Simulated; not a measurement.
## Be_Ga (+1) in a 72-atom cell of GaN (P6_3mc)

Aim: the structure, spin and electronic states of Be_Ga in GaN (P6_3mc) with charge +1. The model is a cell of 72 host atoms with 1 Ga taken out and 1 Be put in.

Main program and level: unnamed code; plane-wave PAW DFT, r2SCAN and PBEsol; relaxation and single points of a defect supercell at fixed charge in a uniform background.

## Step 1: Starting point

The cell holds 72 atoms: 35 Ga, 36 N and 1 Be. Its edges and angles: a = 9.550 Å, b = 9.550 Å, c = 10.368 Å, α = 90.0°, β = 90.0°, γ = 120.0°. It derives from GaN (space group P6_3mc). Nearest the centre at fractional (0.444, 0.556, 0.500): Be34 at 0.00 Å, N11 at 1.95 Å, N43 at 1.95 Å, N35 at 1.95 Å, N40 at 1.95 Å, Ga9 at 3.18 Å, Ga13 at 3.18 Å, Ga41 at 3.18 Å. The cell carries charge +1.

As a file:

```xyz
72
Lattice="9.5498 0.0000 0.0000 -4.7749 8.2704 0.0000 0.0000 0.0000 10.3677" Properties=species:S:1:pos:R:3 pbc="T T T"
Ga    1.5916    0.9189    2.5873
Ga    0.0000    1.8379    5.1792
N     1.5916    0.9189    4.5405
N     0.0000    1.8379    1.9486
Ga    1.5916    0.9189    7.7711
Ga    0.0000    1.8379   10.3630
N     1.5916    0.9189    9.7243
N     0.0000    1.8379    7.1324
Ga    0.0000    3.6757    2.5873
Ga   -1.5916    4.5947    5.1792
N     0.0000    3.6757    4.5405
N    -1.5916    4.5947    1.9486
Ga    0.0000    3.6757    7.7711
Ga   -1.5916    4.5947   10.3630
N     0.0000    3.6757    9.7243
N    -1.5916    4.5947    7.1324
Ga   -1.5916    6.4325    2.5873
Ga   -3.1833    7.3515    5.1792
N    -1.5916    6.4325    4.5405
N    -3.1833    7.3515    1.9486
Ga   -1.5916    6.4325    7.7711
Ga   -3.1833    7.3515   10.3630
N    -1.5916    6.4325    9.7243
N    -3.1833    7.3515    7.1324
Ga    4.7749    0.9189    2.5873
Ga    3.1833    1.8379    5.1792
N     4.7749    0.9189    4.5405
N     3.1833    1.8379    1.9486
Ga    4.7749    0.9189    7.7711
Ga    3.1833    1.8379   10.3630
N     4.7749    0.9189    9.7243
N     3.1833    1.8379    7.1324
Ga    3.1833    3.6757    2.5873
Be    1.5916    4.5947    5.1792
N     3.1833    3.6757    4.5405
N     1.5916    4.5947    1.9486
Ga    3.1833    3.6757    7.7711
Ga    1.5916    4.5947   10.3630
N     3.1833    3.6757    9.7243
N     1.5916    4.5947    7.1324
Ga    1.5916    6.4325    2.5873
Ga    0.0000    7.3515    5.1792
N     1.5916    6.4325    4.5405
N     0.0000    7.3515    1.9486
Ga    1.5916    6.4325    7.7711
Ga    0.0000    7.3515   10.3630
N     1.5916    6.4325    9.7243
N     0.0000    7.3515    7.1324
Ga    7.9582    0.9189    2.5873
Ga    6.3665    1.8379    5.1792
N     7.9582    0.9189    4.5405
N     6.3665    1.8379    1.9486
Ga    7.9582    0.9189    7.7711
Ga    6.3665    1.8379   10.3630
N     7.9582    0.9189    9.7243
N     6.3665    1.8379    7.1324
Ga    6.3665    3.6757    2.5873
Ga    4.7749    4.5947    5.1792
N     6.3665    3.6757    4.5405
N     4.7749    4.5947    1.9486
Ga    6.3665    3.6757    7.7711
Ga    4.7749    4.5947   10.3630
N     6.3665    3.6757    9.7243
N     4.7749    4.5947    7.1324
Ga    4.7749    6.4325    2.5873
Ga    3.1833    7.3515    5.1792
N     4.7749    6.4325    4.5405
N     3.1833    7.3515    1.9486
Ga    4.7749    6.4325    7.7711
Ga    3.1833    7.3515   10.3630
N     4.7749    6.4325    9.7243
N     3.1833    7.3515    7.1324
```

Screening for the image-charge correction: ε∞ = (5.83, 5.83, 6.02), ε0 = (10.10, 10.10, 11.19), computed on the host (DFPT, PBEsol, on the r2SCAN cell), and a cell off the functional's own equilibrium shifts the ionic part.

The cell's shortest repeat is 9.5 Å.

The run is spin-polarised, with the moment locked to 2 μB.

## Step 2: Relaxing the atoms, r2SCAN

Random displacements of about 0.05 Å break the site symmetry at the start, so that the relaxation can reach a distorted minimum if there is one. Forces are taken at one point at (¼, ¼, ¼). The cell holds 1 electron fewer than the neutral one, with a uniform background that keeps it neutral on the whole. The moment is locked at 2 μB to get this spin state; other moments, where tried, are runs of their own.

qp1_M2.relax/input.yaml reads:

```yaml
crystal:
  lattice:
    - [9.54981763, 0.0, 0.0]
    - [-4.77490882, 8.27038467, 0.0]
    - [0.0, 0.0, 10.36766323]
  atoms:
    - { symbol: Ga, position: [0.22222222, 0.11111111, 0.24955312] }
    - { symbol: Ga, position: [0.11111111, 0.22222222, 0.49955312] }
    - { symbol: "N", position: [0.22222222, 0.11111111, 0.43794688] }
    - { symbol: "N", position: [0.11111111, 0.22222222, 0.18794688] }
    - { symbol: Ga, position: [0.22222222, 0.11111111, 0.74955312] }
    - { symbol: Ga, position: [0.11111111, 0.22222222, 0.99955312] }
    - { symbol: "N", position: [0.22222222, 0.11111111, 0.93794688] }
    - { symbol: "N", position: [0.11111111, 0.22222222, 0.68794688] }
    - { symbol: Ga, position: [0.22222222, 0.44444444, 0.24955312] }
    - { symbol: Ga, position: [0.11111111, 0.55555556, 0.49955312] }
    - { symbol: "N", position: [0.22222222, 0.44444444, 0.43794688] }
    - { symbol: "N", position: [0.11111111, 0.55555556, 0.18794688] }
    - { symbol: Ga, position: [0.22222222, 0.44444444, 0.74955312] }
    - { symbol: Ga, position: [0.11111111, 0.55555556, 0.99955312] }
    - { symbol: "N", position: [0.22222222, 0.44444444, 0.93794688] }
    - { symbol: "N", position: [0.11111111, 0.55555556, 0.68794688] }
    - { symbol: Ga, position: [0.22222222, 0.77777778, 0.24955312] }
    - { symbol: Ga, position: [0.11111111, 0.88888889, 0.49955312] }
    - { symbol: "N", position: [0.22222222, 0.77777778, 0.43794688] }
    - { symbol: "N", position: [0.11111111, 0.88888889, 0.18794688] }
    - { symbol: Ga, position: [0.22222222, 0.77777778, 0.74955312] }
    - { symbol: Ga, position: [0.11111111, 0.88888889, 0.99955312] }
    - { symbol: "N", position: [0.22222222, 0.77777778, 0.93794688] }
    - { symbol: "N", position: [0.11111111, 0.88888889, 0.68794688] }
    - { symbol: Ga, position: [0.55555556, 0.11111111, 0.24955312] }
    - { symbol: Ga, position: [0.44444444, 0.22222222, 0.49955312] }
    - { symbol: "N", position: [0.55555556, 0.11111111, 0.43794688] }
    - { symbol: "N", position: [0.44444444, 0.22222222, 0.18794688] }
    - { symbol: Ga, position: [0.55555556, 0.11111111, 0.74955312] }
    - { symbol: Ga, position: [0.44444444, 0.22222222, 0.99955312] }
    - { symbol: "N", position: [0.55555556, 0.11111111, 0.93794688] }
    - { symbol: "N", position: [0.44444444, 0.22222222, 0.68794688] }
    - { symbol: Ga, position: [0.55555556, 0.44444444, 0.24955312] }
    - { symbol: Be, position: [0.44444444, 0.55555556, 0.49955312] }
    - { symbol: "N", position: [0.55555556, 0.44444444, 0.43794688] }
    - { symbol: "N", position: [0.44444444, 0.55555556, 0.18794688] }
    - { symbol: Ga, position: [0.55555556, 0.44444444, 0.74955312] }
    - { symbol: Ga, position: [0.44444444, 0.55555556, 0.99955312] }
    - { symbol: "N", position: [0.55555556, 0.44444444, 0.93794688] }
    - { symbol: "N", position: [0.44444444, 0.55555556, 0.68794688] }
    - { symbol: Ga, position: [0.55555556, 0.77777778, 0.24955312] }
    - { symbol: Ga, position: [0.44444444, 0.88888889, 0.49955312] }
    - { symbol: "N", position: [0.55555556, 0.77777778, 0.43794688] }
    - { symbol: "N", position: [0.44444444, 0.88888889, 0.18794688] }
    - { symbol: Ga, position: [0.55555556, 0.77777778, 0.74955312] }
    - { symbol: Ga, position: [0.44444444, 0.88888889, 0.99955312] }
    - { symbol: "N", position: [0.55555556, 0.77777778, 0.93794688] }
    - { symbol: "N", position: [0.44444444, 0.88888889, 0.68794688] }
    - { symbol: Ga, position: [0.88888889, 0.11111111, 0.24955312] }
    - { symbol: Ga, position: [0.77777778, 0.22222222, 0.49955312] }
    - { symbol: "N", position: [0.88888889, 0.11111111, 0.43794688] }
    - { symbol: "N", position: [0.77777778, 0.22222222, 0.18794688] }
    - { symbol: Ga, position: [0.88888889, 0.11111111, 0.74955312] }
    - { symbol: Ga, position: [0.77777778, 0.22222222, 0.99955312] }
    - { symbol: "N", position: [0.88888889, 0.11111111, 0.93794688] }
    - { symbol: "N", position: [0.77777778, 0.22222222, 0.68794688] }
    - { symbol: Ga, position: [0.88888889, 0.44444444, 0.24955312] }
    - { symbol: Ga, position: [0.77777778, 0.55555556, 0.49955312] }
    - { symbol: "N", position: [0.88888889, 0.44444444, 0.43794688] }
    - { symbol: "N", position: [0.77777778, 0.55555556, 0.18794688] }
    - { symbol: Ga, position: [0.88888889, 0.44444444, 0.74955312] }
    - { symbol: Ga, position: [0.77777778, 0.55555556, 0.99955312] }
    - { symbol: "N", position: [0.88888889, 0.44444444, 0.93794688] }
    - { symbol: "N", position: [0.77777778, 0.55555556, 0.68794688] }
    - { symbol: Ga, position: [0.88888889, 0.77777778, 0.24955312] }
    - { symbol: Ga, position: [0.77777778, 0.88888889, 0.49955312] }
    - { symbol: "N", position: [0.88888889, 0.77777778, 0.43794688] }
    - { symbol: "N", position: [0.77777778, 0.88888889, 0.18794688] }
    - { symbol: Ga, position: [0.88888889, 0.77777778, 0.74955312] }
    - { symbol: Ga, position: [0.77777778, 0.88888889, 0.99955312] }
    - { symbol: "N", position: [0.88888889, 0.77777778, 0.93794688] }
    - { symbol: "N", position: [0.77777778, 0.88888889, 0.68794688] }
  host:
    repeats: [3, 3, 2]
    atoms:
      - { symbol: Ga, position: [0.66666667, 0.33333333, 0.49910624] }
      - { symbol: Ga, position: [0.33333333, 0.66666667, 0.99910624] }
      - { symbol: "N", position: [0.66666667, 0.33333333, 0.87589376] }
      - { symbol: "N", position: [0.33333333, 0.66666667, 0.37589376] }
total_charge: 1
basis:
  ecutwfc: 500
  xc_grid: 2
hamiltonian:
  xc: r2scan
  pseudopotentials: { kind: paw, paw: { folder: soft_1 } }
kpoints:
  mp_grid: { grid: [1, 1, 1], shift: [0.25, 0.25, 0.25] }
magnetization:
  spin_polarized: true
  initial_magnetization: 2
  spin_locking: { lock_magnetization: hard }
scf:
  occupations: { method: fixed }
  max_iter: 60
output:
  forces: true
  charged_corrections:
    epsilon: [5.83, 5.83, 6.02]
    static_epsilon: [10.1, 10.1, 11.19]
    defect_position: [0.444444, 0.555556, 0.499553]
relax:
  f_tol: 0.02
  max_steps: 80
  random_displacement: { amplitude: 0.05, seed: 157 }
checkpoint:
  write: "../qp1_M2.relax.run"
  compress: false
  write_wavefunctions: true
  write_every: 100000
```

Command:

```
> dft run input.yaml --threads 4 --pin off --max-ram 15073MiB --backend cpu --events-out ev --progress --plain --runs-dir out
```

Numbers of over 12 decimals in the logs are rounded to 6 here.

Output:

```text
[... repeated set-up lines and file paths are left out, and long positions are rounded to six places ...]
Warning: This run holds its total moment fixed (magnetization.spin_locking.lock_magnetization: hard) and mixes its density by anderson or broyden (scf.mixing.algorithm, typed or taken by auto). [...]
Engine: dft, aarch64-unknown-linux-gnu
Pseudopotentials: kind: paw
Pseudopotential: Ga, paw, valence charge 13, recommended cutoff 500 eV (meta_gga), soft_1/Ga.paw
Pseudopotential: N, paw, valence charge 5, recommended cutoff 500 eV (meta_gga), soft_1/N.paw
Pseudopotential: Be, paw, valence charge 2, recommended cutoff 500 eV (meta_gga), soft_1/Be.paw
Functional definition: r2SCAN
  parameter k0 = 0.174
  parameter k1 = 0.065
  parameter a1 = 4.9479
  exchange = r2scan_x(k0 = k0, k1 = k1, a1 = a1)
  correlation = r2scan_c
Crystal: 72 atoms, lattice volume = 818.845 Å³
Basis set: ecut = 500 eV, 20899 PW (Γ), exchange–correlation on 144×144×160 points (8 copies of the dense FFT grid, shifted against one another)
Bands: 391, of which v1, the nominal top of the filled ones, is band 318 counted from 1 (317 counted from 0)
Symmetry: 1 space group operations
k-points: 1
Non-local potential: Ga, projectors of the file, l = 0: 2, l = 1: 2, l = 2: 3, l = 3: 1
Non-local potential: N, projectors of the file, l = 0: 2, l = 1: 2, l = 2: 1
Non-local potential: Be, projectors of the file, l = 0: 2, l = 1: 2, l = 2: 1
PAW form: soft (Blöchl's): semilocal exchange-correlation on the pseudo side does not see the compensation charge
PAW frozen core: Ga, regenerated for the run's functional (the file was generated under x = pbe(κ = 0.804, μ = 0.219515), c = pbe(β = 0.066725))
PAW frozen core: N, regenerated for the run's functional (the file was generated under x = pbe(κ = 0.804, μ = 0.219515), c = pbe(β = 0.066725))
PAW frozen core: Be, regenerated for the run's functional (the file was generated under x = pbe(κ = 0.804, μ = 0.219515), c = pbe(β = 0.066725))
PAW one-centre angular grid: Ga, 590 points (default); XC on 160 Gauss nodes
PAW one-centre angular grid: N, 302 points (default); XC on 160 Gauss nodes
PAW one-centre angular grid: Be, 302 points (default); XC on 224 Gauss nodes
Initial density: superposition of atomic densities (chi_scale 0.1, normalization cell, long waves kept (reshape's long-wave potential 0.14 eV rms))
Starting moments: Σ|m| = 2 μB on 72 of 72 sites
Initial wavefunctions: pseudopotential atomic-orbital guess
Functional: x = r2scan, c = r2scan; τ floored in thin density (d = 2e-4 eV/Å³)
SCF iter   1: F=—  HF=-146678.297841 eV  |F-HF|=—  |Δ(HF+E_count)|=         —  Δρ=6.06e-2 (↑5.86e-2 ↓6.06e-2)  dr2=8.87e1  dr2_τ=2.44e0  dr2_m=2.66e-1  M=2.000 μB ∫|m|=2.078 μB  β_m=1.20  ethr=3.10e-3  ⟨swp⟩=4.0  Hψ=2053  notcnv=0  defer=136
preconditioner: auto → Resta (q_TF=auto, 2.616 Å⁻¹)  ε∞=4.3  [insulator: Δε(μ)=0.243 eV  Ē_g=17.905 eV  n_scr=236 (ndim 8)  ℏωp=32.7 eV  f_vac=0.000  ε∞_Penn≈4.3]
spin=Collinear: Resta preconditioning applied to the charge; magnetization (m = ρ↑ − ρ↓) channel mixes plain (no charge-response kernel on spin).
SCF iter   2: F=—  HF=-146663.090072 eV  |F-HF|=—  |Δ(HF+E_count)|=    1.52e1  Δρ=3.82e-2 (↑3.82e-2 ↓3.73e-2)  dr2=3.21e1  dr2_τ=1.26e-1  dr2_m=5.83e-3  M=2.000 μB ∫|m|=2.362 μB  β_m=1.20  ethr=3.10e-3  ⟨swp⟩=2.0  Hψ=1488  notcnv=0  defer=140  κ⁻¹=1.0e0(r=1)
SCF iter   3: F=—  HF=-146660.293819 eV  |F-HF|=—  |Δ(HF+E_count)|=    2.80e0  Δρ=1.79e-2 (↑1.65e-2 ↓1.79e-2)  dr2=5.48e0  dr2_τ=3.64e-2  dr2_m=4.81e-2  M=2.000 μB ∫|m|=2.496 μB  β_m=1.20  ethr=3.10e-3  ⟨swp⟩=2.0  Hψ=1285  notcnv=0  defer=137  κ⁻¹=8.2e-2(r=2)
SCF iter   4: F=—  HF=-146660.120416 eV  |F-HF|=—  |Δ(HF+E_count)|=   1.73e-1  Δρ=1.01e-2 (↑1.01e-2 ↓9.88e-3)  dr2=1.99e0  dr2_τ=1.79e-2  dr2_m=2.10e-3  M=2.000 μB ∫|m|=2.437 μB  β_m=1.20  ethr=8.62e-4  ⟨swp⟩=2.0  Hψ=1321  notcnv=0  defer=142  κ⁻¹=1.9e-2(r=3)
SCF iter   5: F=—  HF=-146660.018250 eV  |F-HF|=—  |Δ(HF+E_count)|=   1.02e-1  Δρ=4.95e-3 (↑3.20e-3 ↓4.95e-3)  dr2=5.19e-1  dr2_τ=6.31e-3  dr2_m=2.82e-2  M=2.000 μB ∫|m|=2.451 μB  β_m=1.20  ethr=3.13e-4  ⟨swp⟩=2.0  Hψ=965  notcnv=0  defer=142  κ⁻¹=2.4e-3(r=4)
SCF iter   6: F=—  HF=-146660.029380 eV  |F-HF|=—  |Δ(HF+E_count)|=   1.11e-2  Δρ=2.66e-3 (↑2.52e-3 ↓2.66e-3)  dr2=1.72e-1  dr2_τ=1.69e-3  dr2_m=7.40e-4  M=2.000 μB ∫|m|=2.419 μB  β_m=1.20  ethr=8.16e-5  ⟨swp⟩=2.0  Hψ=1331  notcnv=0  defer=139  κ⁻¹=2.2e-3(r=5)
SCF iter   7: F=—  HF=-146660.063943 eV  |F-HF|=—  |Δ(HF+E_count)|=   3.46e-2  Δρ=1.59e-3 (↑1.59e-3 ↓1.51e-3)  dr2=3.63e-2  dr2_τ=2.63e-4  dr2_m=5.92e-4  M=2.000 μB ∫|m|=2.413 μB  β_m=1.20  ethr=2.70e-5  ⟨swp⟩=2.0  Hψ=1324  notcnv=0  defer=142  κ⁻¹=1.8e-4(r=6)
SCF iter   8: F=—  HF=-146660.077939 eV  |F-HF|=—  |Δ(HF+E_count)|=   1.40e-2  Δρ=1.08e-3 (↑9.05e-4 ↓1.08e-3)  dr2=1.45e-2  dr2_τ=6.72e-5  dr2_m=1.20e-4  M=2.000 μB ∫|m|=2.422 μB  β_m=1.20  ethr=5.70e-6  ⟨swp⟩=2.0  Hψ=1223  notcnv=0  defer=142  κ⁻¹=1.2e-4(r=7)
SCF iter   9: F=—  HF=-146660.083351 eV  |F-HF|=—  |Δ(HF+E_count)|=   5.41e-3  Δρ=1.99e-4 (↑1.87e-4 ↓1.99e-4)  dr2=9.79e-4  dr2_τ=1.13e-5  dr2_m=3.77e-5  M=2.000 μB ∫|m|=2.427 μB  β_m=1.20  ethr=2.28e-6  ⟨swp⟩=2.5  Hψ=1256  notcnv=0  defer=142  κ⁻¹=1.7e-5(r=8)
[...]
relax step   7: F+E_penalty+E_count = -146662.24776763 eV  Δ(F+E_penalty+E_count) = -4.786e-4 eV  max|allowed force component| = 5.740e-3 eV/Å  Δτ_max = 0.0044 Å  (10 SCF iters, accepted)
NSCF: frozen V_eff on 1 k-points
the band table was solved once a step of the walk had ended and its energy, with any forces and stress, was formed, with the checks that follow a solve (2934 applications of the Hamiltonian). They found nothing against the state; [...]
iter 1 solved again at ethr=2.39e-12 eV; its pass at ethr=3.10e-3 eV (dr2=1.52e-8 eV) is discarded
SCF iter   1: F=—  HF=-146662.247768 eV  |F-HF|=—  |Δ(HF+E_count)|=         —  Δρ=1.06e-6 (↑1.06e-6 ↓1.04e-6)  dr2=1.52e-8  dr2_τ=1.65e-10  dr2_m=1.13e-10  M=2.000 μB ∫|m|=2.434 μB  β_m=1.20  ethr=2.39e-12  ⟨swp⟩=2.0  Hψ=2703  notcnv=0
SCF iter   2: F=-146662.247768 eV  HF=-146662.247768 eV  |F-HF|=3.29e-8  |Δ(HF+E_count)|=   3.11e-8  Δρ=8.40e-7 (↑8.33e-7 ↓8.40e-7)  dr2=9.61e-9  dr2_τ=8.53e-11  dr2_m=3.94e-12  M=2.000 μB ∫|m|=2.434 μB  ethr=2.39e-12  ⟨swp⟩=2.0  Hψ=1426  notcnv=0
SCF 8 converged in 2 iterations: F = -146662.247768 eV  dr2 = 9.61e-9
NSCF: frozen V_eff on 1 k-points
the band table was solved once a step of the walk had ended and its energy, with any forces and stress, was formed, with the checks that follow a solve (2209 applications of the Hamiltonian). They found nothing against the state; [...]
SCF converged after 2 iterations
Stability not checked: this state was not tested for a lower state beside it, because the mixer in use, unlike msr1, does not test its closes by its own steps (another_mixer; see scf.mixing.algorithm and scf.lower_state_search)
Magnetization: 2.0000 μB (319.0000 up, 317.0000 down)
Absolute magnetization: 2.4334 μB (∫|ρ↑−ρ↓|, with the PAW one-centre terms)
Spin contamination: 0.0035 ħ² per cell (⟨S²⟩ above its minimum at these occupations)
Per-site moments (μB) at R_I (Å): [(0.00110183, 0.803273), (0.00173925, 0.804690), (0.045095, 0.801740), [... 69 left out ...]
Free energy (F): -146662.247768 eV
Harris-Foulkes:  -146662.247768 eV  (|F-HF|=3.29e-8)
Internal energy: -146662.247768 eV  (E = F + TS)
E sigma→0 (E₀):  -146662.247768 eV
Fermi energy:    8.878069 (↑ 8.878069, ↓ 8.753789) eV
--- Per-component energies (eV) ---
  E_band       = -646.015081
  E_kinetic    = 8530.761813
  E_local      = -50585.334527  (includes V_loc(G=0)·N_el)
  E_nonlocal   = -1820.391444
  E_hartree    = 31889.028674
  E_xc         = -4117.289621
  E_vxc        = -4984.194361  (∫ρ·V_xc dr)
  E_paw        = -75133.095292  (= ΣΔE_a)
  E_vpaw       = -15837.118905  (= ΣTr[D̂ρ^β])
  E_aug_tail   = 0.000754  (compensation charges beyond the density's cutoff)
  E_vtau       = 272.204553  (kinetic-family band-sum trace: ∫τ·v_τ [+ j·A + Jᵃ·Aᵃ] dr)
  E_ewald      = -55401.994478
  E_core_change = -23.933647  (= ΣΔE_core)
  E_smearing   = -0.000000  (= −TS)
  E_closure    = 0.000000  (closes the sum)
  E_deformation_potential = 17.892882  (in the stress; not in F)
  Σ components = -146662.247768   (vs F -146662.247768, Δ=0.00e0)
--- Forces (eV/Å), atoms counted from 1 ---
  atom   1  Ga     0.00113135    -0.00024284    -0.00135942
  atom   2  Ga     0.00102497    -0.00206647     0.00133542
  [... 6 atoms left out ...]
  atom   9  Ga     0.00016421    -0.00247668     0.00422012
  [... 1 atom left out ...]
  atom  11  N      0.00387754    -0.00073215    -0.00163158
  [... 1 atom left out ...]
  atom  13  Ga    -0.00261873    -0.00156852    -0.00162626
  [... 19 atoms left out ...]
  atom  33  Ga    -0.00026307    -0.00067866     0.00484716
  atom  34  Be    -0.00174308     0.00181587    -0.00208936
  atom  35  N      0.00025851    -0.00155448    -0.00241304
  [... 4 atoms left out ...]
  atom  40  N      0.00077628     0.00079097     0.00172483
  atom  41  Ga     0.00050908    -0.00003560     0.00582547
  [... 1 atom left out ...]
  atom  43  N      0.00053350    -0.00159850    -0.00055908
  [... 1 atom left out ...]
  atom  45  Ga     0.00040823     0.00015998    -0.00313964
  [... 27 atoms left out ...]
  max |Σ_I F_I| component: 1.02e-2 eV/Å
--- Charged-cell corrections in eV (Makov–Payne, q = +1.000 e, ε = [10.100, 10.100, 11.190]) ---
  F (periodic)     = -146662.247768  (uncorrected; the corrections below are reported, never added to it)
  E_corr1          = +0.209877  (monopole, q²α_M/2ε̄L, of the cell on which ε is isotropic)
  F Makov-Payne    = -146662.037891  (F + E_corr1; no measured alignment; for a localised charge, not one spread in a band: unchecked)
  no potential alignment in this run, which stands beside a crystal: run the host's input off dft write-host-input, and read the two finished runs by dft place-levels (neither reads a slab, a wire or a sheet, whose cell leaves a vacuum)
--- Band table (eV) ---
  k-point 0 ↑: bands = ["-7.3321", "-7.1429", "-7.0986", "-7.0430", [... 383 left out ...] "18.2997", "18.4454", "18.7013", "18.7140"]
  k-point 0 ↓: bands = ["-7.2699", "-7.0806", "-7.0320", "-6.9789", [... 383 left out ...] "18.3371", "18.4920", "18.7083", "18.7399"]
--- Relaxed structure (7 steps of the walk, 6 accepted, 0 SCFs on fresh bases) ---
  F+E_penalty+E_count = -146662.24776763 eV   max|allowed force component| = 5.740e-3 eV/Å
  atoms:
    - { symbol: Ga, position: [0.221993, 0.110781, 0.249580] }
    - { symbol: Ga, position: [0.114267, 0.227022, 0.498933] }
    [... 6 atoms left out ...]
    - { symbol: Ga, position: [0.224690, 0.445133, 0.254195] }
    [... 1 atom left out ...]
    - { symbol: N, position: [0.235283, 0.451634, 0.442050] }
    [... 1 atom left out ...]
    - { symbol: Ga, position: [0.225824, 0.445599, 0.745211] }
    [... 19 atoms left out ...]
    - { symbol: Ga, position: [0.553586, 0.444898, 0.253803] }
    - { symbol: Be, position: [0.441351, 0.555620, 0.500048] }
    - { symbol: N, position: [0.548955, 0.450249, 0.441717] }
    [... 4 atoms left out ...]
    - { symbol: N, position: [0.444247, 0.555344, 0.677033] }
    - { symbol: Ga, position: [0.553741, 0.773720, 0.254142] }
    [... 1 atom left out ...]
    - { symbol: N, position: [0.547809, 0.764452, 0.442116] }
    [... 1 atom left out ...]
    - { symbol: Ga, position: [0.553735, 0.773089, 0.745348] }
    [... 27 atoms left out ...]
```

Elapsed: 9.9 min, on 4 threads of Arm Neoverse V1, shared host; peak memory 4.9 GiB; 39 min of CPU time.

(Continued in part 2 of 2.)

[Logs are printed without paths, hosts, clocks, repeated set-up lines and the standing remarks that a program may print on its own settings, such as how far it seeks lower states.]

[Hosts, paths, dates, database ids (printed as entryN), source tags and the programs' standing remarks are cut or masked in the printed files.]

[A defect's name tells the site on which it was built; relaxed atoms can leave that site.]

[For some hosts the program warned that the k-mesh of the response run may be too coarse for force constants and the static dielectric constant; such warnings are not shown here.]
